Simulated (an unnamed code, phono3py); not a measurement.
## ZnS (F-43m): solver, mesh and scattering choices in phono3py

Wanted: the sensitivity of κ of ZnS to the choices of the transport step.

Experimental results on record:
- thermal conductivity 27 W/m/K near room temperature (given in “Combining the AFLOW GIBBS and Elastic Libraries to efficiently and robustly screen thermo-mechanical properties of solids”, 2017, arXiv:1611.05714)

Calculated with the unnamed code and phono3py 4.10.0; DFT LDA, scalar-relativistic, plane waves, PAW; PAW set soft_1, in the first sound run; inputs show where later runs differ.

Most raw output is cut from this account.

The database entry behind the starting cell differs from later determinations by our own check (about 0.1 % short), so it need not match the best structure at ambient conditions.

## Step 1: Starting point

Symmetry: F-43m, No. 216, cubic system. The conventional cell has a = 5.297 Å, b = 5.297 Å, c = 5.297 Å, α = 90.00°, β = 90.00°, γ = 90.00°. Nearest to Zn lie 4 S at 2.29 Å. S has 4 Zn at 2.29 Å nearest. Farther neighbours and most contacts between anions are not listed.

## Step 2: Where the constants come from

File input.yaml:

```yaml
crystal:
  lattice:
    - [0.0, 2.6483569918, 2.6483569918]
    - [2.6483569918, 0.0, 2.6483569918]
    - [2.6483569918, 2.6483569918, 0.0]
  atoms:
    - { symbol: Zn, position: [0.25, 0.25, 0.25] }
    - { symbol: S, position: [0.0, 0.0, 0.0] }
kpoints:
  mp_grid: { grid: [8, 8, 8] }
hamiltonian:
  xc: lda
  pseudopotentials: { kind: paw, paw: { folder: soft_1 }, xc_functional: pbe }
scf:
  occupations: { method: fixed }
  lower_state_search: "off"
output:
  eigenvalues: true
phonons:
  method: fd
  dielectric: true
  qmesh: [8, 8, 8]
  temperatures: { t_max: 1000, t_step: 50 }
  qpath:
    path:
      - [[0.0, 0.0, 0.0], [0.5, 0.0, 0.5], [0.5, 0.25, 0.75], [0.375, 0.375, 0.75], [0.0, 0.0, 0.0], [0.5, 0.5, 0.5], [0.625, 0.25, 0.625], [0.5, 0.25, 0.75], [0.5, 0.5, 0.5], [0.375, 0.375, 0.75]]
      - [[0.625, 0.25, 0.625], [0.5, 0.0, 0.5]]
    npoints: 10
  third_order: { supercell: [4, 4, 4], pair_cutoff: 4.542 }
  lattice_thermal_conductivity:
    qmesh: [21, 21, 21]
    temperatures: [100.0, 150.0, 200.0, 300.0, 400.0, 500.0, 600.0, 800.0]
    isotope_mass_variance:
      - { species: S, variance: 0.0001651 }
      - { species: Zn, variance: 0.0005982 }
```

Command:

```
dft run input.yaml --threads 18 --pin off --max-ram 92160MiB --backend cuda --events-out ev --progress --plain --runs-dir out --max-vram 78GiB
```

Elapsed: 7.7 min, on 1 × NVIDIA GB200 with 18 threads of Arm Neoverse V2, shared host; peak memory 3.8 GiB.

Numbers from this step:

```yaml
highest_frequency_on_the_path_or_at_a_solved_wavevector: 351 cm⁻¹
kappa_at_300_k_relaxation_time: 65.34 W/m/K
kappa_at_300_k_full_solution: 66.4 W/m/K
dipole_term: run
third_order_blocks: 842
```

## Step 3: Relaxation-time solution

The base run: each mode relaxes on its own with natural isotopes, and rates are split into normal and umklapp parts.

This step: DFT LDA, scalar-relativistic, plane waves, PAW; PAW set soft_1; phono3py on the unnamed code's force constants (phono3py 4.10.0).

File phono3py.yaml:

```yaml
phono3py:
  version: "4.10.0"
  frequency_unit_conversion_factor: 15.633302
  symmetry_tolerance: 1.00000e-05

physical_unit:
  atomic_mass: "AMU"
  length: "angstrom"

space_group:
  type: "F-43m"
  number: 216
  Hall_symbol: "F -4 2 3"

primitive_matrix:
- [  1.000000000000000,  0.000000000000000,  0.000000000000000 ]
- [  0.000000000000000,  1.000000000000000,  0.000000000000000 ]
- [  0.000000000000000,  0.000000000000000,  1.000000000000000 ]

supercell_matrix:
- [   4,   0,   0 ]
- [   0,   4,   0 ]
- [   0,   0,   4 ]

# [primitive_cell block left out]
unit_cell:
  lattice:
  - [     0.000000000000000,     2.648356991800000,     2.648356991800000 ] # a
  - [     2.648356991800000,     0.000000000000000,     2.648356991800000 ] # b
  - [     2.648356991800000,     2.648356991800000,     0.000000000000000 ] # c
  points:
  - symbol: Zn # 1
    coordinates: [  0.250000000000000,  0.250000000000000,  0.250000000000000 ]
    mass: 65.380000
    reduced_to: 1
  - symbol: S # 2
    coordinates: [  0.000000000000000,  0.000000000000000,  0.000000000000000 ]
    mass: 32.060000
    reduced_to: 2

# [supercell block left out]
phonon_supercell_matrix:
- [   8,   0,   0 ]
- [   0,   8,   0 ]
- [   0,   0,   8 ]

# [phonon_primitive_cell block left out]
# [phonon_supercell block left out]
nac:
  born_effective_charge:
  - # 1 (Zn)
    - [  1.898162144777372,  0.000000000000000,  0.000000000000000 ]
    - [  0.000000000000000,  1.898162144777372,  0.000000000000000 ]
    - [  0.000000000000000,  0.000000000000000,  1.898162144777372 ]
  - # 2 (S)
    - [ -1.898162144777372,  0.000000000000000,  0.000000000000000 ]
    - [  0.000000000000000, -1.898162144777372,  0.000000000000000 ]
    - [  0.000000000000000,  0.000000000000000, -1.898162144777372 ]
  dielectric_constant:
    - [  6.175003990077526,  0.000000000000000,  0.000000000000000 ]
    - [  0.000000000000000,  6.175003990077526,  0.000000000000000 ]
    - [  0.000000000000000,  0.000000000000000,  6.175003990077525 ]
  unit_conversion_factor: 14.399645
```

Command:

```
phono3py phono3py.yaml --mesh 21 21 21 --br --isotope --nu --ts 100 150 200 300 400 500 600 800
```

It took 3.8 min on 8 threads of AMD EPYC 7R43, shared host; peak memory 0.26 GiB; 28 min of CPU time.

Numbers from this step:

```
κ at 300 K                                       : 64.28 W/m/K
κ xx, yy, zz at 300 K                            : 64.28, 64.28, 64.28 W/m/K
normal share of three-phonon scattering at 300 K : 0.422
```

W/m/K. Kappa, by row:

```
T (K)     xx     yy     zz  yz  xz  xy
  100    194    194    194   0   0   0
  150  123.1  123.1  123.1   0   0   0
  200  92.66  92.66  92.66   0   0   0
  300  64.28  64.28  64.28   0   0   0
  400  50.08  50.08  50.08   0   0   0
  500  41.29  41.29  41.29   0   0   0
  600  35.22  35.22  35.22   0   0   0
  800  27.32  27.32  27.32   0   0   0
```

Table of lattice thermal conductivity, xx by temperature:

```
temperature (K)  lattice thermal conductivity, xx (W/m/K)
            100                                       194
            150                                       123
            200                                      92.7
            300                                      64.3
            400                                      50.1
            500                                      41.3
            600                                      35.2
            800                                      27.3
```

Table of mean scattering rate at 300 K by frequency:

```
frequency (THz)  normal (1/ps)  umklapp (1/ps)
           0.22         7.8e-4          4.5e-5
           0.66        0.00303          4.8e-4
           1.10        0.00506          5.5e-4
           1.54        0.00316          9.9e-5
           1.97        0.00361         0.00305
           2.41        0.00631         0.00932
           2.85         0.0285          0.0375
           3.29          0.109            0.17
           3.73          0.115            0.25
           4.17         0.0459          0.0148
           4.61          0.072          0.0645
           5.05          0.062          0.0655
           5.49           0.24           0.272
           5.92          0.432           0.768
           6.36          0.585             1.1
           6.80              -               -
           7.24              -               -
           7.68              -               -
           8.12              -               -
           8.56           1.94           0.328
           9.00          0.886           0.982
           9.44          0.166           0.407
           9.87         0.0334           0.125
          10.31         0.0387          0.0341
```

The base value at 300 K is 64.3 W/(m K).

The lattice thermal conductivity, xx is 64.3 W/m/K at 300 K, going as T^-0.9 above 200 K.

## Step 4: Two programs, one set of constants

This step: DFT LDA, scalar-relativistic, plane waves, PAW; PAW set soft_1 (unnamed code).

The unnamed code's figure includes its coherence part. Comparison, by row:

```
T (K)  unnamed RTA (W/m/K)  phono3py RTA (W/m/K)  difference (%)
  100               197.6                   194           -1.82
  150               125.3                 123.1           -1.76
  200               94.22                 92.66           -1.66
  300               65.34                 64.28           -1.62
  400               50.91                 50.08           -1.63
  500               41.99                 41.29           -1.67
  600               35.83                 35.22            -1.7
  800               27.82                 27.32            -1.8
```

## Step 5: Without isotopes, third order supercell 4×4×4, supercell 8×8×8

Leaving out the isotope term shows how much the natural mass disorder scatters.

This step: DFT LDA, scalar-relativistic, plane waves, PAW; PAW set soft_1; phono3py on the unnamed code's force constants (phono3py 4.10.0).

phono3py.yaml is that of step 3.

Command:

```
phono3py phono3py.yaml --mesh 21 21 21 --br --ts 100 150 200 300 400 500 600 800
```

Run time: 3.7 min. Hardware: 8 threads; peak memory 0.26 GiB; 28 min of CPU time.

Numbers from this step:

* κ at 300 K: 88.16 W/m/K
* κ xx, yy, zz at 300 K: 88.16, 88.16, 88.16 W/m/K

W/m/K. Kappa, by row:

```
T (K)     xx     yy     zz  yz  xz  xy
  100  388.3  388.3  388.3   0   0   0
  150  205.4  205.4  205.4   0   0   0
  200  141.1  141.1  141.1   0   0   0
  300  88.16  88.16  88.16   0   0   0
  400  64.63  64.63  64.63   0   0   0
  500  51.16  51.16  51.16   0   0   0
  600  42.39  42.39  42.39   0   0   0
  800  31.61  31.61  31.61   0   0   0
```

κ at 300 K goes from 64.3 in the base run to 88.2 W/(m K).

## Step 6: Another q-mesh, third order supercell 4×4×4, supercell 8×8×8

The q-mesh of the transport sums changes, with the same scattering terms.

phono3py.yaml is that of step 5.

Command:

```
phono3py phono3py.yaml --mesh 5 5 5 --br --isotope --ts 100 300 600
```

Run time: 11 s. Hardware: 8 threads; peak memory 0.26 GiB.

Numbers from this step:

```yaml
kappa_at_300_k: 25.4 W/m/K
kappa_xx_yy_zz_at_300_k: 25.4, 25.4, 25.4 W/m/K
```

W/m/K. Kappa, by row:

```
T (K)     xx     yy     zz  yz  xz  xy
  100  79.12  79.12  79.12   0   0   0
  300   25.4   25.4   25.4   0   0   0
  600  13.43  13.43  13.43   0   0   0
```

This mesh is too coarse for the transport sums: κ at 300 K comes out at 25.4 against 64.3 W/(m K) in the base run.

## Step 7: Another q-mesh, third order supercell 4×4×4, supercell 8×8×8 (run 2)

phono3py.yaml is that of step 6.

Command:

```
phono3py phono3py.yaml --mesh 7 7 7 --br --isotope --ts 100 300 600
```

Wall time 11 s (8 threads); peak memory 0.26 GiB.

This mesh is too coarse for the transport sums: κ at 300 K comes out at 45.7 against 64.3 W/(m K) in the base run.

## Step 8: Another q-mesh, third order supercell 4×4×4, supercell 8×8×8 (run 3)

phono3py.yaml is that of step 7.

Command:

```
phono3py phono3py.yaml --mesh 11 11 11 --br --isotope --ts 100 300 600
```

It took 16 s on 8 threads; peak memory 0.26 GiB; 48 s of CPU time.

κ at 300 K goes from 64.3 in the base run to 73.8 W/(m K).

## Step 9: Another q-mesh, third order supercell 4×4×4, supercell 8×8×8 (run 4)

phono3py.yaml is that of step 8.

Command:

```
phono3py phono3py.yaml --mesh 15 15 15 --br --isotope --ts 100 300 600
```

It took 40 s on 8 threads; peak memory 0.26 GiB; 4 min of CPU time.

W/m/K. Kappa, by row:

```
T (K)     xx     yy     zz  yz  xz  xy
  100  195.9  195.9  195.9   0   0   0
  300  63.25  63.25  63.25   0   0   0
  600   34.8   34.8   34.8   0   0   0
```

κ at 300 K goes from 64.3 in the base run to 63.2 W/(m K).

## Step 10: Another q-mesh, third order supercell 4×4×4, supercell 8×8×8 (run 5)

phono3py.yaml is that of step 9.

Command:

```
phono3py phono3py.yaml --mesh 19 19 19 --br --isotope --ts 100 300 600
```

It took 2.1 min on 8 threads; peak memory 0.26 GiB; 15 min of CPU time.

κ at 300 K goes from 64.3 in the base run to 66.0 W/(m K).

## Step 11: Another q-mesh, third order supercell 4×4×4, supercell 8×8×8 (run 6)

phono3py.yaml is that of step 10.

Command:

```
phono3py phono3py.yaml --mesh 23 23 23 --br --isotope --ts 100 300 600
```

Elapsed: 6.7 min, on 8 threads; peak memory 0.26 GiB.

The run was cut off at its time limit.

## Step 12: Mesh convergence

This step: DFT LDA, scalar-relativistic, plane waves, PAW; PAW set soft_1 (phono3py 4.10.0).

Series, by row:

```
mesh points along each axis  kappa at 100 K (W/m/K)  kappa at 300 K (W/m/K)  kappa at 600 K (W/m/K)  seconds
                          5                   79.12                    25.4                   13.43    10.89
                          7                   115.4                   45.74                   26.82    11.42
                         11                   169.8                   73.75                   44.02     15.9
                         15                   195.9                   63.25                    34.8    40.08
                         19                   196.6                   66.01                   36.79    127.9
```

## Step 13: Boundary scattering, third order supercell 4×4×4, supercell 8×8×8

A boundary term v/L is added to each rate, a simple model of grains or a thin sample.

This step: DFT LDA, scalar-relativistic, plane waves, PAW; PAW set soft_1; phono3py on the unnamed code's force constants (phono3py 4.10.0).

phono3py.yaml is that of step 11.

Command:

```
phono3py phono3py.yaml --mesh 21 21 21 --br --isotope --boundary-mfp 0.01 --ts 100 150 200 300 400 500 600 800
```

Run time: 5 min. Hardware: 8 threads; peak memory 0.26 GiB.

This step gave:

* κ at 300 K: 3.521 W/m/K
* κ xx, yy, zz at 300 K: 3.521, 3.521, 3.521 W/m/K

W/m/K. Kappa, by row:

```
T (K)     xx     yy     zz  yz  xz  xy
  100  3.588  3.588  3.588   0   0   0
  150  3.763  3.763  3.763   0   0   0
  200  3.719  3.719  3.719   0   0   0
  300  3.521  3.521  3.521   0   0   0
  400  3.327  3.327  3.327   0   0   0
  500  3.159  3.159  3.159   0   0   0
  600  3.016  3.016  3.016   0   0   0
  800  2.784  2.784  2.784   0   0   0
```

κ at 300 K goes from 64.3 in the base run to 3.52 W/(m K).

## Step 14: Boundary scattering, third order supercell 4×4×4, supercell 8×8×8 (run 2)

phono3py.yaml is that of step 13.

Command:

```
phono3py phono3py.yaml --mesh 21 21 21 --br --isotope --boundary-mfp 100 --ts 100 150 200 300 400 500 600 800
```

It took 5 min on 8 threads; peak memory 0.26 GiB.

The run was cut off at its time limit.

## Step 15: Gaussian smearing, third order supercell 4×4×4, supercell 8×8×8

A Gaussian replaces the tetrahedron method for energy conservation; its width must match the mesh.

phono3py.yaml is that of step 14.

Command:

```
phono3py phono3py.yaml --mesh 21 21 21 --br --isotope --sigma 0.1 --ts 100 300 600
```

Wall time 4.2 min (8 threads); peak memory 0.26 GiB.

The run was cut off at its time limit.

## Step 16: Two-phonon phase space, third order supercell 4×4×4, supercell 8×8×8

The two-phonon density of states counts the channels open to a mode, without matrix elements.

phono3py.yaml is that of step 15.

Command:

```
phono3py phono3py.yaml --mesh 23 23 23 --jdos --gp 0 --num-freq-points 80
```

It took 15 s on 8 threads; peak memory 0.26 GiB; 17 s of CPU time.

Table of joint density of states at Gamma by frequency; read off at these points:

```
frequency (THz)  absorption class (1/THz)  decay class (1/THz)
           0.00                         0                    0
           0.27                      6.11               6.6e-4
           0.80                      5.24              0.00703
           1.07                      6.09               0.0133
           1.34                      2.17               0.0235
           2.14                         2               0.0658
           2.41                      2.76               0.0900
           2.94                      3.01                0.155
           3.75                      5.07                0.369
           4.28                      1.72                0.806
           5.09                      1.17                 1.32
           5.89                      2.62                 1.90
           6.69                      7.84                 1.14
           6.96                      9.81                0.902
           7.23                      3.95                 1.14
           8.03                      2.41                 1.46
           8.83                     0.306                 1.81
           9.37                     0.100                 1.62
          10.17                         0                0.454
          10.98                         0                 1.45
          11.78                         0                 3.96
          12.31                         0                 6.49
          13.12                         0                 5.17
          13.92                         0                 2.04
          14.46                         0                 1.14
          15.26                         0                 3.64
          16.06                         0                 1.94
          16.86                         0                    0
          17.40                         0                    0
          18.20                         0                 1.34
          19.01                         0                 4.04
          19.81                         0                 8.41
          20.34                         0                0.172
          21.15                         0                    0
```

Distinct peaks of the joint density of states at Gamma (absorption class) stand at 0.27, 1.07, 3.75 and 6.96 THz; the one at 6.96 THz is strongest.

## Step 17: A faulty attempt, third order supercell 4×4×4, supercell 8×8×8

This input was changed on purpose, to see how the program answers.

phono3py.yaml is that of step 16.

Command:

```
phono3py phono3py.yaml --mesh 9 9 9 --br --isotope --mv 1e-4 1e-4 1e-4 --ts 300
```

It took 14 s on 8 threads; peak memory 0.27 GiB.

The run ended with an error.

The program's message: “ValueError: mass_variances must have shape (num_band / 3,)”

The fault put into the input: one mass variance too many.

## Step 18: Outcome

```yaml
kappa_at_300_k_rta_natural_isotopes_mesh_21x21x21: 64.3 W/m/K
kappa_at_300_k_rta_pure_mesh_21x21x21: 88.2 W/m/K
```

**Reading.** On these constants κ of ZnS at 300 K is 64.3 W/(m K) in the base run, by relaxation time. The full solution gives 66.4 W/(m K) (unnamed code's run on the same constants, with coherences). On the same constants and mesh the unnamed code's figure, which includes its coherence part, and phono3py's, which doesn't, differ by up to 1.8 %; no usable coherence part from phono3py is at hand on this mesh. The last step of the mesh series (15 to 19) moves κ at 300 K by +4.4 %, while the coarsest mesh gives 38 % of the densest value. Normal processes make 42 % of the three-phonon scattering at 300 K, weighting modes by their heat capacity. A boundary length of 0.01 µm leaves 5 % of κ at 300 K. A measured thermal conductivity near room temperature is 27 W/m/K (arXiv:1611.05714); the calculated 66.4 W/m/K differs by +146 %. Four-phonon, defect and boundary scattering, which are left out, would lower the calculated value; thermal expansion is left out too. The PAW files were made for PBE and are used here under another functional, for which the program regenerates the frozen cores.

[Logs are printed without paths, hosts, clocks, repeated set-up lines and the standing remarks that a program may print on its own settings, such as how far it seeks lower states.]

[Hosts, paths, dates, database ids (printed as entryN), source tags and the programs' standing remarks are cut or masked in the printed files.]

[A step with changed settings may run another functional than the one named; its input shows which.]

[Pressures of single members of a volume series are the stress at the run's cutoff; with an incomplete basis they can lie off −dE/dV of the same runs, and they are not shown converged.]
